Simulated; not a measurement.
# SiC (P6_3mc): F_C, q = +1

One charge state (+1) of a substitutional impurity in SiC (P6_3mc), run in a cell of 108 host atoms with 1 C taken out and 1 F put in.

Method: plane-wave PAW DFT, r2SCAN; relaxation and single points of a defect supercell at fixed charge in a uniform background.

### Step 1. The structure

The cell holds 108 atoms: 54 Si, 53 C and 1 F. Cell: a = 9.236 Å, b = 9.236 Å, c = 15.108 Å, α = 90.0°, β = 90.0°, γ = 120.0°. It derives from SiC (space group P6_3mc). Nearest the centre at fractional (0.556, 0.444, 0.542): F59 at 0.00 Å, Si89 at 1.89 Å, Si53 at 1.89 Å, Si101 at 1.89 Å, Si51 at 1.89 Å, C23 at 3.08 Å, C47 at 3.08 Å, C11 at 3.08 Å. The cell carries charge +1.

The host's dielectric constants go in as inputs: (7.09, 7.09, 7.35) for the electrons alone, (10.43, 10.43, 10.95) with the ions, computed on the host (DFPT, PBEsol, on the r2SCAN cell), and a cell off the functional's own equilibrium shifts the ionic part.

The cell's shortest repeat is 9.2 Å.

### Step 2. Geometry, r2SCAN

Each atom starts 0.05 Å or so off its site in a random direction: a symmetric start keeps its symmetry, and would miss off-centre moves and Jahn–Teller distortions. Forces are taken at one point at (¼, ¼, ¼). The cell holds 1 electron fewer than the neutral one, with a uniform background that keeps it neutral on the whole.

The input, qp1.relax/input.yaml:

```yaml
crystal:
  lattice:
    - [9.23599493, 0.0, 0.0]
    - [-4.61799746, 7.99860624, 0.0]
    - [0.0, 0.0, 15.1078644]
  atoms:
    - { symbol: Si, position: [0.11111111, 0.22222222, 0.8329854] }
    - { symbol: Si, position: [0.22222222, 0.11111111, 0.3329854] }
    - { symbol: Si, position: [0.22222222, 0.11111111, 0.66650102] }
[... 1 atom line left out ...]
    - { symbol: Si, position: [0.0, 0.0, 0.49972248] }
[... 3 atom lines left out ...]
    - { symbol: C, position: [0.11111111, 0.22222222, 0.70799668] }
[... 1 atom line left out ...]
    - { symbol: C, position: [0.22222222, 0.11111111, 0.54152848] }
[... 2 atom lines left out ...]
    - { symbol: Si, position: [0.22222222, 0.44444444, 0.3329854] }
    - { symbol: Si, position: [0.22222222, 0.44444444, 0.66650102] }
[... 1 atom line left out ...]
    - { symbol: Si, position: [0.0, 0.33333333, 0.49972248] }
[... 5 atom lines left out ...]
    - { symbol: C, position: [0.22222222, 0.44444444, 0.54152848] }
[... 5 atom lines left out ...]
    - { symbol: Si, position: [0.0, 0.66666667, 0.49972248] }
[... 2 atom lines left out ...]
    - { symbol: C, position: [0.0, 0.66666667, 0.37436694] }
[... 4 atom lines left out ...]
    - { symbol: Si, position: [0.44444444, 0.22222222, 0.8329854] }
    - { symbol: Si, position: [0.55555556, 0.11111111, 0.3329854] }
    - { symbol: Si, position: [0.55555556, 0.11111111, 0.66650102] }
[... 1 atom line left out ...]
    - { symbol: Si, position: [0.33333333, 0.0, 0.49972248] }
[... 2 atom lines left out ...]
    - { symbol: C, position: [0.33333333, 0.0, 0.37436694] }
    - { symbol: C, position: [0.44444444, 0.22222222, 0.70799668] }
[... 1 atom line left out ...]
    - { symbol: C, position: [0.55555556, 0.11111111, 0.54152848] }
[... 1 atom line left out ...]
    - { symbol: Si, position: [0.44444444, 0.55555556, 0.8329854] }
    - { symbol: Si, position: [0.55555556, 0.44444444, 0.3329854] }
    - { symbol: Si, position: [0.55555556, 0.44444444, 0.66650102] }
[... 1 atom line left out ...]
    - { symbol: Si, position: [0.33333333, 0.33333333, 0.49972248] }
[... 2 atom lines left out ...]
    - { symbol: C, position: [0.33333333, 0.33333333, 0.37436694] }
    - { symbol: C, position: [0.44444444, 0.55555556, 0.70799668] }
[... 1 atom line left out ...]
    - { symbol: F, position: [0.55555556, 0.44444444, 0.54152848] }
[... 2 atom lines left out ...]
    - { symbol: Si, position: [0.55555556, 0.77777778, 0.3329854] }
    - { symbol: Si, position: [0.55555556, 0.77777778, 0.66650102] }
[... 1 atom line left out ...]
    - { symbol: Si, position: [0.33333333, 0.66666667, 0.49972248] }
[... 2 atom lines left out ...]
    - { symbol: C, position: [0.33333333, 0.66666667, 0.37436694] }
[... 2 atom lines left out ...]
    - { symbol: C, position: [0.55555556, 0.77777778, 0.54152848] }
[... 5 atom lines left out ...]
    - { symbol: Si, position: [0.66666667, 0.0, 0.49972248] }
[... 3 atom lines left out ...]
    - { symbol: C, position: [0.77777778, 0.22222222, 0.70799668] }
[... 3 atom lines left out ...]
    - { symbol: Si, position: [0.77777778, 0.55555556, 0.8329854] }
    - { symbol: Si, position: [0.88888889, 0.44444444, 0.3329854] }
    - { symbol: Si, position: [0.88888889, 0.44444444, 0.66650102] }
[... 1 atom line left out ...]
    - { symbol: Si, position: [0.66666667, 0.33333333, 0.49972248] }
[... 2 atom lines left out ...]
    - { symbol: C, position: [0.66666667, 0.33333333, 0.37436694] }
    - { symbol: C, position: [0.77777778, 0.55555556, 0.70799668] }
[... 1 atom line left out ...]
    - { symbol: C, position: [0.88888889, 0.44444444, 0.54152848] }
[... 2 atom lines left out ...]
    - { symbol: Si, position: [0.88888889, 0.77777778, 0.3329854] }
    - { symbol: Si, position: [0.88888889, 0.77777778, 0.66650102] }
[... 1 atom line left out ...]
    - { symbol: Si, position: [0.66666667, 0.66666667, 0.49972248] }
[... 2 atom lines left out ...]
    - { symbol: C, position: [0.66666667, 0.66666667, 0.37436694] }
    - { symbol: C, position: [0.77777778, 0.88888889, 0.70799668] }
[... 1 atom line left out ...]
    - { symbol: C, position: [0.88888889, 0.77777778, 0.54152848] }
    - { symbol: C, position: [0.77777778, 0.88888889, 0.04152848] }
  host:
    repeats: [3, 3, 1]
    atoms:
      - { symbol: Si, position: [0.33333333, 0.66666667, 0.8329854] }
      - { symbol: Si, position: [0.66666667, 0.33333333, 0.3329854] }
      # ... 10 more atoms of the perfect host
total_charge: 1
basis:
  ecutwfc: 500
  xc_grid: 2
hamiltonian:
  xc: r2scan
  pseudopotentials: { kind: paw, paw: { folder: soft_1 } }
kpoints:
  mp_grid: { grid: [1, 1, 1], shift: [0.25, 0.25, 0.25] }
scf:
  occupations: { method: fixed }
  max_iter: 100
output:
  forces: true
  charged_corrections:
    epsilon: [7.09, 7.09, 7.35]
    static_epsilon: [10.43, 10.43, 10.95]
    defect_position: [0.555556, 0.444444, 0.541528]
relax:
  f_tol: 0.02
  max_steps: 80
  random_displacement: { amplitude: 0.05, seed: 4377 }
checkpoint:
  write: "../qp1.relax.run"
  compress: false
  write_wavefunctions: true
  write_every: 100000
```

On the command line:

```
$ dft run input.yaml --threads 4 --pin off --max-ram 15073MiB --backend cpu --events-out ev --progress --plain --runs-dir out
```

Numbers of over 12 decimals in the logs are rounded to 6 here.

The log of the run:

```text
[... repeated set-up lines and file paths are left out, and long positions are rounded to six places ...]
Engine: dft, aarch64-unknown-linux-gnu
Pseudopotentials: kind: paw
Pseudopotential: Si, paw, valence charge 4, recommended cutoff 500 eV (meta_gga), soft_1/Si.paw
Pseudopotential: C, paw, valence charge 4, recommended cutoff 500 eV (meta_gga), soft_1/C.paw
Pseudopotential: F, paw, valence charge 7, recommended cutoff 500 eV (meta_gga), soft_1/F.paw
Functional definition: r2SCAN
  parameter k0 = 0.174
  parameter k1 = 0.065
  parameter a1 = 4.9479
  exchange = r2scan_x(k0 = k0, k1 = k1, a1 = a1)
  correlation = r2scan_c
Crystal: 108 atoms, lattice volume = 1116.095 Å³
Basis set: ecut = 500 eV, 28399 PW (Γ), exchange–correlation on 144×144×240 points (8 copies of the dense FFT grid, shifted against one another)
Bands: 325, of which v1, the nominal top of the filled ones, is band 217 counted from 1 (216 counted from 0)
Symmetry: 1 space group operations
k-points: 1
Non-local potential: Si, projectors of the file, l = 0: 2, l = 1: 2, l = 2: 1
Non-local potential: C, projectors of the file, l = 0: 2, l = 1: 2, l = 2: 1
Non-local potential: F, projectors of the file, l = 0: 2, l = 1: 2, l = 2: 1
PAW form: soft (Blöchl's): semilocal exchange-correlation on the pseudo side does not see the compensation charge
PAW frozen core: Si, regenerated for the run's functional (the file was generated under x = pbe(κ = 0.804, μ = 0.219515), c = pbe(β = 0.066725))
PAW frozen core: C, regenerated for the run's functional (the file was generated under x = pbe(κ = 0.804, μ = 0.219515), c = pbe(β = 0.066725))
PAW frozen core: F, regenerated for the run's functional (the file was generated under x = pbe(κ = 0.804, μ = 0.219515), c = pbe(β = 0.066725))
PAW one-centre angular grid: Si, 302 points (default); XC on 160 Gauss nodes
PAW one-centre angular grid: C, 302 points (default); XC on 219 of its mesh's 2255 points in the sphere
PAW one-centre angular grid: F, 302 points (default); XC on 160 Gauss nodes
Initial density: superposition of atomic densities (chi_scale 0.1, normalization cell, long waves 5 % of neutral atoms scaled as one to the charged cell's electrons (reshape's long-wave potential 1.05 eV rms, cloud 1.87 Å wide))
Initial wavefunctions: pseudopotential atomic-orbital guess
Functional: x = r2scan, c = r2scan; τ floored in thin density (d = 2e-4 eV/Å³)
SCF iter   1: F=—  HF=-48792.245076 eV  |F-HF|=—  |Δ(HF+E_count)|=         —  Δρ=1.60e-1  dr2=4.53e2  dr2_τ=3.04e1  ethr=3.10e-3  ⟨swp⟩=5.0  Hψ=1109  notcnv=0  defer=104
preconditioner: auto → Resta (q_TF=auto, 2.331 Å⁻¹)  ε∞=3.9  [insulator: Δε(μ)=0.157 eV  Ē_g=13.603 eV  n_scr=244 (ndim 8)  ℏωp=23.2 eV  f_vac=0.000  ε∞_Penn≈3.9]
SCF iter   2: F=—  HF=-48697.795334 eV  |F-HF|=—  |Δ(HF+E_count)|=    9.44e1  Δρ=7.21e-2  dr2=4.17e1  dr2_τ=5.88e0  ethr=3.10e-3  ⟨swp⟩=8.0  Hψ=1352  notcnv=0  defer=105
SCF iter   3: F=—  HF=-48693.202145 eV  |F-HF|=—  |Δ(HF+E_count)|=    4.59e0  Δρ=2.75e-2  dr2=6.98e0  dr2_τ=3.99e-1  ethr=3.10e-3  ⟨swp⟩=5.0  Hψ=914  notcnv=0  defer=105
SCF iter   4: F=—  HF=-48694.030644 eV  |F-HF|=—  |Δ(HF+E_count)|=   8.28e-1  Δρ=9.80e-3  dr2=7.73e-1  dr2_τ=3.60e-2  ethr=1.61e-3  ⟨swp⟩=6.0  Hψ=551  notcnv=0  defer=106
SCF iter   5: F=—  HF=-48694.171745 eV  |F-HF|=—  |Δ(HF+E_count)|=   1.41e-1  Δρ=1.24e-3  dr2=2.66e-2  dr2_τ=1.36e-3  ethr=1.78e-4  ⟨swp⟩=5.0  Hψ=447  notcnv=0  defer=106
SCF iter   6: F=—  HF=-48694.174513 eV  |F-HF|=—  |Δ(HF+E_count)|=   2.77e-3  Δρ=5.04e-4  dr2=2.49e-3  dr2_τ=1.40e-4  ethr=6.13e-6  ⟨swp⟩=5.0  Hψ=342  notcnv=0  defer=106
SCF iter   7: F=—  HF=-48694.174671 eV  |F-HF|=—  |Δ(HF+E_count)|=   1.58e-4  Δρ=1.10e-4  dr2=1.47e-4  dr2_τ=1.31e-5  ethr=5.74e-7  ⟨swp⟩=3.0  Hψ=547  notcnv=0  defer=106
SCF iter   8: F=—  HF=-48694.174682 eV  |F-HF|=—  |Δ(HF+E_count)|=   1.10e-5  Δρ=2.94e-5  dr2=1.23e-5  dr2_τ=8.73e-7  ethr=3.38e-8  ⟨swp⟩=3.0  Hψ=430  notcnv=0  defer=106
SCF iter   9: F=-48694.174682 eV  HF=-48694.174682 eV  |F-HF|=4.06e-7  |Δ(HF+E_count)|=   4.51e-7  Δρ=6.59e-6  dr2=8.32e-7  dr2_τ=4.22e-8  ethr=2.30e-9  ⟨swp⟩=6.0  Hψ=964  notcnv=0
SCF 1 converged in 9 iterations: F = -48694.174682 eV  dr2 = 8.32e-7
  greatest PAW one-centre occupation: 0.962 electrons in one spin orbital (limit 2), on the F atom at site 58 (counted from 0), in its partial waves of l = 0
relax step   1: F+E_penalty+E_count = -48694.17468199 eV  Δ(F+E_penalty+E_count) = +0.000e0 eV  max|allowed force component| = 5.219e0 eV/Å  Δτ_max = 0.0000 Å  (9 SCF iters, dr2 threshold 1.00e-5 eV, accepted)
[... the SCF cycles and remarks between the steps are left out from here to the last step ...]
relax step   2: F+E_penalty+E_count = -48698.55896723 eV  Δ(F+E_penalty+E_count) = -4.384e0 eV  max|allowed force component| = 2.406e0 eV/Å  Δτ_max = 0.1347 Å  (6 SCF iters, dr2 threshold 1.00e-4 eV, accepted)
relax step   3: F+E_penalty+E_count = -48700.12758034 eV  Δ(F+E_penalty+E_count) = -1.569e0 eV  max|allowed force component| = 6.328e-1 eV/Å  Δτ_max = 0.2000 Å  (6 SCF iters, dr2 threshold 1.00e-4 eV, accepted)
relax step   4: F+E_penalty+E_count = -48700.31618070 eV  Δ(F+E_penalty+E_count) = -1.886e-1 eV  max|allowed force component| = 5.645e-1 eV/Å  Δτ_max = 0.1969 Å  (6 SCF iters, dr2 threshold 2.77e-5 eV, accepted)
relax step   5: F+E_penalty+E_count = -48700.39249034 eV  Δ(F+E_penalty+E_count) = -7.631e-2 eV  max|allowed force component| = 7.626e-1 eV/Å  Δτ_max = 0.1953 Å  (6 SCF iters, dr2 threshold 2.20e-5 eV, accepted)
relax step   6: F+E_penalty+E_count = -48700.49897456 eV  Δ(F+E_penalty+E_count) = -1.065e-1 eV  max|allowed force component| = 7.416e-1 eV/Å  Δτ_max = 0.1125 Å  (5 SCF iters, dr2 threshold 1.00e-4 eV, accepted)
relax step   7: F+E_penalty+E_count = -48700.67259335 eV  Δ(F+E_penalty+E_count) = -1.736e-1 eV  max|allowed force component| = 4.530e-1 eV/Å  Δτ_max = 0.1921 Å  (6 SCF iters, dr2 threshold 1.00e-4 eV, accepted)
relax step   8: F+E_penalty+E_count = -48700.71048328 eV  Δ(F+E_penalty+E_count) = -3.789e-2 eV  max|allowed force component| = 2.142e-1 eV/Å  Δτ_max = 0.0763 Å  (5 SCF iters, dr2 threshold 7.66e-5 eV, accepted)
relax step   9: F+E_penalty+E_count = -48700.71559616 eV  Δ(F+E_penalty+E_count) = -5.113e-3 eV  max|allowed force component| = 2.753e-1 eV/Å  Δτ_max = 0.0454 Å  (5 SCF iters, dr2 threshold 1.03e-5 eV, accepted)
relax step  10: F+E_penalty+E_count = -48700.70292602 eV  Δ(F+E_penalty+E_count) = +1.267e-2 eV  max|allowed force component| = 3.398e-1 eV/Å  Δτ_max = 0.0644 Å  (5 SCF iters, dr2 threshold 1.69e-5 eV, rejected (line search))
relax step  11: F+E_penalty+E_count = -48700.72591852 eV  Δ(F+E_penalty+E_count) = -1.032e-2 eV  max|allowed force component| = 9.060e-2 eV/Å  Δτ_max = 0.0309 Å  (7 SCF iters, accepted)
relax step  12: F+E_penalty+E_count = -48700.72755898 eV  Δ(F+E_penalty+E_count) = -1.640e-3 eV  max|allowed force component| = 2.261e-2 eV/Å  Δτ_max = 0.0192 Å  (5 SCF iters, dr2 threshold 8.89e-7 eV, accepted)
SCF iter   1: F=—  HF=-48700.728089 eV  |F-HF|=—  |Δ(HF+E_count)|=         —  Δρ=1.27e-4  dr2=1.79e-4  dr2_τ=2.88e-4  ethr=9.55e-7  ⟨swp⟩=4.0  Hψ=618  notcnv=0  defer=106
SCF iter   2: F=—  HF=-48700.728122 eV  |F-HF|=—  |Δ(HF+E_count)|=   3.39e-5  Δρ=6.37e-5  dr2=4.27e-5  dr2_τ=6.06e-7  ethr=4.11e-8  ⟨swp⟩=2.0  Hψ=550  notcnv=0  defer=104
SCF iter   3: F=—  HF=-48700.727664 eV  |F-HF|=—  |Δ(HF+E_count)|=   4.58e-4  Δρ=1.28e-5  dr2=1.34e-6  dr2_τ=1.17e-7  ethr=9.83e-9  ⟨swp⟩=2.0  Hψ=442  notcnv=0  defer=100
SCF iter   4: F=—  HF=-48700.727664 eV  |F-HF|=—  |Δ(HF+E_count)|=   1.14e-7  Δρ=4.60e-6  dr2=1.40e-7  dr2_τ=9.03e-9  ethr=3.09e-10  ⟨swp⟩=2.0  Hψ=442  notcnv=0  defer=100
SCF iter   5: F=-48700.727664 eV  HF=-48700.727664 eV  |F-HF|=4.23e-9  |Δ(HF+E_count)|=   3.25e-8  Δρ=1.80e-6  dr2=2.05e-8  dr2_τ=1.55e-9  ethr=2.30e-11  ⟨swp⟩=5.0  Hψ=1142  notcnv=0
SCF 13 converged in 5 iterations: F = -48700.727664 eV  dr2 = 2.05e-8
relax step  13: F+E_penalty+E_count = -48700.72766421 eV  Δ(F+E_penalty+E_count) = -1.052e-4 eV  max|allowed force component| = 6.220e-3 eV/Å  Δτ_max = 0.0017 Å  (5 SCF iters, accepted)
NSCF: frozen V_eff on 1 k-points
the band table was solved once a step of the walk had ended and its energy, with any forces and stress, was formed, with the checks that follow a solve (1748 applications of the Hamiltonian). They found nothing against the state; [...]
iter 1 solved again at ethr=4.72e-12 eV; its pass at ethr=3.10e-3 eV (dr2=2.05e-8 eV) is discarded
SCF iter   1: F=—  HF=-48700.727664 eV  |F-HF|=—  |Δ(HF+E_count)|=         —  Δρ=1.80e-6  dr2=2.05e-8  dr2_τ=1.55e-9  ethr=4.72e-12  ⟨swp⟩=1.0  Hψ=903  notcnv=0
SCF iter   2: F=-48700.727664 eV  HF=-48700.727664 eV  |F-HF|=2.41e-9  |Δ(HF+E_count)|=  3.86e-10  Δρ=6.72e-7  dr2=3.43e-9  dr2_τ=2.30e-10  ethr=4.72e-12  ⟨swp⟩=4.0  Hψ=926  notcnv=0
SCF 14 converged in 2 iterations: F = -48700.727664 eV  dr2 = 3.43e-9
NSCF: frozen V_eff on 1 k-points
the band table was solved once a step of the walk had ended and its energy, with any forces and stress, was formed, with the checks that follow a solve (1050 applications of the Hamiltonian). They found nothing against the state; [...]
SCF converged after 2 iterations
Free energy (F): -48700.727664 eV
Harris-Foulkes:  -48700.727664 eV  (|F-HF|=2.41e-9)
Internal energy: -48700.727664 eV  (E = F + TS)
E sigma→0 (E₀):  -48700.727664 eV
Fermi energy:    9.846342 eV
--- Per-component energies (eV) ---
  E_band       = 1316.880921
  E_kinetic    = 7308.949675
  E_local      = -5763.948059  (includes V_loc(G=0)·N_el)
  E_nonlocal   = 2441.273299
  E_hartree    = 1999.753121
  E_xc         = -5497.321415
  E_vxc        = -6395.468218  (∫ρ·V_xc dr)
  E_paw        = -33580.024958  (= ΣΔE_a)
  E_vpaw       = -573.293304  (= ΣTr[D̂ρ^β])
  E_aug_tail   = 0.001093  (compensation charges beyond the density's cutoff)
  E_vtau       = 299.860339  (kinetic-family band-sum trace: ∫τ·v_τ [+ j·A + Jᵃ·Aᵃ] dr)
  E_ewald      = -15603.938625
  E_core_change = -5.471795  (= ΣΔE_core)
  E_smearing   = -0.000000  (= −TS)
  E_closure    = 0.000000  (closes the sum)
  E_deformation_potential = 18.052468  (in the stress; not in F)
  Σ components = -48700.727664   (vs F -48700.727664, Δ=0.00e0)
--- Forces (eV/Å), atoms counted from 1 ---
  atom   1  Si     0.00028654    -0.00006048    -0.00008958
  atom   2  Si     0.00191900    -0.00012649    -0.00055967
  [... 8 atoms left out ...]
  atom  11  C      0.00094202    -0.00082130    -0.00036531
  [... 11 atoms left out ...]
  atom  23  C      0.00158475    -0.00046734     0.00024327
  [... 23 atoms left out ...]
  atom  47  C      0.00422349    -0.00498793    -0.00192830
  [... 3 atoms left out ...]
  atom  51  Si    -0.00244705     0.00056287    -0.00475691
  [... 1 atom left out ...]
  atom  53  Si    -0.00114657     0.00158517    -0.00103035
  [... 5 atoms left out ...]
  atom  59  F     -0.00216255     0.00202960     0.00018246
  [... 11 atoms left out ...]
  atom  71  C      0.00127428    -0.00144127     0.00034254
  [... 17 atoms left out ...]
  atom  89  Si    -0.00048574     0.00063184    -0.00012545
  [... 11 atoms left out ...]
  atom 101  Si    -0.00254354    -0.00082156    -0.00183763
  [... 5 atoms left out ...]
  atom 107  C      0.00222751     0.00245603    -0.00003238
  [... 1 atom left out ...]
  max |Σ_I F_I| component: 4.76e-2 eV/Å
--- Charged-cell corrections in eV (Makov–Payne, q = +1.000 e, ε = [10.430, 10.430, 10.950]) ---
  F (periodic)     = -48700.727664  (uncorrected; the corrections below are reported, never added to it)
  E_corr1          = +0.166523  (monopole, q²α_M/2ε̄L, of the cell on which ε is isotropic)
  F Makov-Payne    = -48700.561142  (F + E_corr1; no measured alignment; for a localised charge, not one spread in a band: unchecked)
  no potential alignment in this run, which stands beside a crystal: run the host's input off dft write-host-input, and read the two finished runs by dft place-levels (neither reads a slab, a wire or a sheet, whose cell leaves a vacuum)
--- Band table (eV) ---
  k-point 0: bands = ["-19.0967", "-6.4616", "-6.1454", "-6.0017", [... 317 left out ...] "18.0994", "18.1308", "18.1492", "18.1902"]
--- Relaxed structure (13 steps of the walk, 12 accepted, 0 SCFs on fresh bases) ---
  F+E_penalty+E_count = -48700.72766421 eV   max|allowed force component| = 6.220e-3 eV/Å
  atoms:
    - { symbol: Si, position: [0.113357, 0.220460, 0.833585] }
    - { symbol: Si, position: [0.219954, 0.110041, 0.330937] }
    [... 8 atoms left out ...]
    - { symbol: C, position: [0.225612, 0.116116, 0.541820] }
    [... 11 atoms left out ...]
    - { symbol: C, position: [0.217008, 0.445557, 0.541300] }
    [... 23 atoms left out ...]
    - { symbol: C, position: [0.553246, 0.106439, 0.544145] }
    [... 3 atoms left out ...]
    - { symbol: Si, position: [0.569309, 0.431155, 0.669353] }
    [... 1 atom left out ...]
    - { symbol: Si, position: [0.302099, 0.324848, 0.491528] }
    [... 5 atoms left out ...]
    - { symbol: F, position: [0.512331, 0.488008, 0.511912] }
    [... 11 atoms left out ...]
    - { symbol: C, position: [0.554971, 0.783519, 0.541297] }
    [... 17 atoms left out ...]
    - { symbol: Si, position: [0.669972, 0.330562, 0.512056] }
    [... 11 atoms left out ...]
    - { symbol: Si, position: [0.675653, 0.698356, 0.491534] }
    [... 5 atoms left out ...]
    - { symbol: C, position: [0.884437, 0.774975, 0.541838] }
    [... 1 atom left out ...]
```

The job ended after 7.2 min (4 threads of Arm Neoverse V1, shared host; peak memory 3 GiB).

Relaxation path:

| step | energy less that of the first step (eV) | largest force component (eV/Å) |
| --- | --- | --- |
| 1 | 0.0000 | 5.2186 |
| 2 | -4.3843 | 2.4064 |
| 3 | -5.9529 | 0.6328 |
| 4 | -6.1415 | 0.5645 |
| 5 | -6.2178 | 0.7626 |
| 6 | -6.3243 | 0.7416 |
| 7 | -6.4979 | 0.4530 |
| 8 | -6.5358 | 0.2142 |
| 9 | -6.5409 | 0.2753 |
| 10 | -6.5282 | 0.3398 |
| 11 | -6.5512 | 0.0906 |
| 12 | -6.5529 | 0.0226 |
| 13 | -6.5530 | 0.0062 |

Relaxation step 10 was tried and not accepted.

The atoms that moved most (Å, from the sites as typed, ahead of the random displacement, the mean shift of all atoms taken out):

| atom | dx | dy | dz | length |
| --- | --- | --- | --- | --- |
| F59 | -0.603 | 0.347 | -0.448 | 0.828 |
| Si53 | -0.252 | -0.069 | -0.124 | 0.289 |
| Si101 | -0.066 | 0.252 | -0.124 | 0.289 |
| Si51 | 0.186 | -0.107 | 0.042 | 0.219 |
| Si89 | 0.041 | -0.023 | 0.186 | 0.192 |
| C57 | 0.103 | -0.059 | -0.071 | 0.138 |
| C92 | -0.060 | 0.035 | 0.111 | 0.131 |
| C93 | 0.085 | 0.001 | 0.043 | 0.095 |

The largest force component ends at 0.0062 eV/Å, within the tolerance of 0.02 eV/Å. The energy fell by 6.55 eV, counted from the randomly displaced start.

Neighbours of F59 at the end:

| atom | distance (Å) |
| --- | --- |
| Si53 | 1.792 |
| Si101 | 1.793 |
| Si89 | 2.520 |
| Si51 | 2.547 |
| C23 | 2.593 |
| C71 | 2.594 |
| C56 | 2.651 |
| C104 | 2.651 |

[end of part 1 of 2]

[Logs are printed without paths, hosts, clocks, repeated set-up lines and the standing remarks that a program may print on its own settings, such as how far it seeks lower states.]

[Hosts, paths, dates, database ids (printed as entryN), source tags and the programs' standing remarks are cut or masked in the printed files.]

[A defect's name tells the site on which it was built; relaxed atoms can leave that site.]

[For some hosts the program warned that the k-mesh of the response run may be too coarse for force constants and the static dielectric constant; such warnings are not shown here.]
